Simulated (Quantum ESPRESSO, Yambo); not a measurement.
Related calculations, starting from SiC (F-43m).

```xyz
2
Lattice="0.0000 2.1790 2.1790 2.1790 0.0000 2.1790 2.1790 2.1790 0.0000" Properties=species:S:1:pos:R:3 pbc="T T T"
Si    0.0000    0.0000    0.0000
C     1.0895    1.0895    1.0895
```

The cell and positions come from the Crystallography Open Database and are kept as given unless a step says otherwise.

G0W0 on PBE (4×4×4 mesh, Godby-Needs plasmon pole) with the bands raised and the other setting held. Program: Yambo 5.3.0.

```
                             run  1000 / bands  G0W0 gap (eV)
248 bands, screening to 210.9 eV         4.032          2.135
178 bands, screening to 210.9 eV         5.618          2.124
117 bands, screening to 210.9 eV         8.547          2.096
 34 bands, screening to 210.9 eV         29.41          1.929
 18 bands, screening to 210.9 eV         55.56          1.870
```

**Question.** Fit the values against 1000 / bands by a straight line and predict the withheld run, 65 bands, screening to 210.9 eV (1000 / bands = 15.38). How good is the prediction?

Least squares: the means are x = 20.63 and y = 2.031 eV; Σ(x − x̄)(y − ȳ) = -10.41 and Σ(x − x̄)² = 1944, so the slope is -0.005358.

G0W0: 2.141 −0.00536 x eV, with an r.m.s. residual of 0.029 eV. It predicts 2.059 eV; the run gave 2.026 eV, a miss of −0.033 eV, 12 % of the range of the series. The form holds roughly.

With all rows in place the slope between neighbours lies between -0.01016 and -0.002244, so the series is no line and its intercept is not to be trusted; the two rows nearest to it give 2.164 eV.

Bands and cutoff are coupled, so one setting never gives the basis limit.

Limits: not at the basis limit; coarse k mesh.

Wall times in the study that this comes from, which may hold more runs than are used here (PBE, SiC, 2 atoms, cutoff 74 Ry), all on 4 MPI ranks of Arm Neoverse V1, shared host:

| program | run | k-mesh | bands | wall time |
| --- | --- | --- | --- | --- |
| Quantum ESPRESSO's pw.x | SCF | 8×8×8 | – | 2.2 s |
| Quantum ESPRESSO's pw.x | states at fixed density | 4×4×4 | 248 | 9.5 s |

Each time is that of one step. Some steps read the files of earlier runs, which need not all be listed here.

[Paths, hosts, dates, memory and timing lines, banners, echoed tables and standing remarks are left out of the program output.]

[Logs are printed without paths, hosts, clocks, repeated set-up lines and the standing remarks that a program may print on its own settings, such as how far it seeks lower states.]

[Runs of the session that timed out or met a known fault of the program may be left out.]

[Hosts, paths, dates, database ids (printed as entryN), source tags and the programs' standing remarks are cut or masked in the printed files.]

[This study's Quantum ESPRESSO runs used version 7.5.]
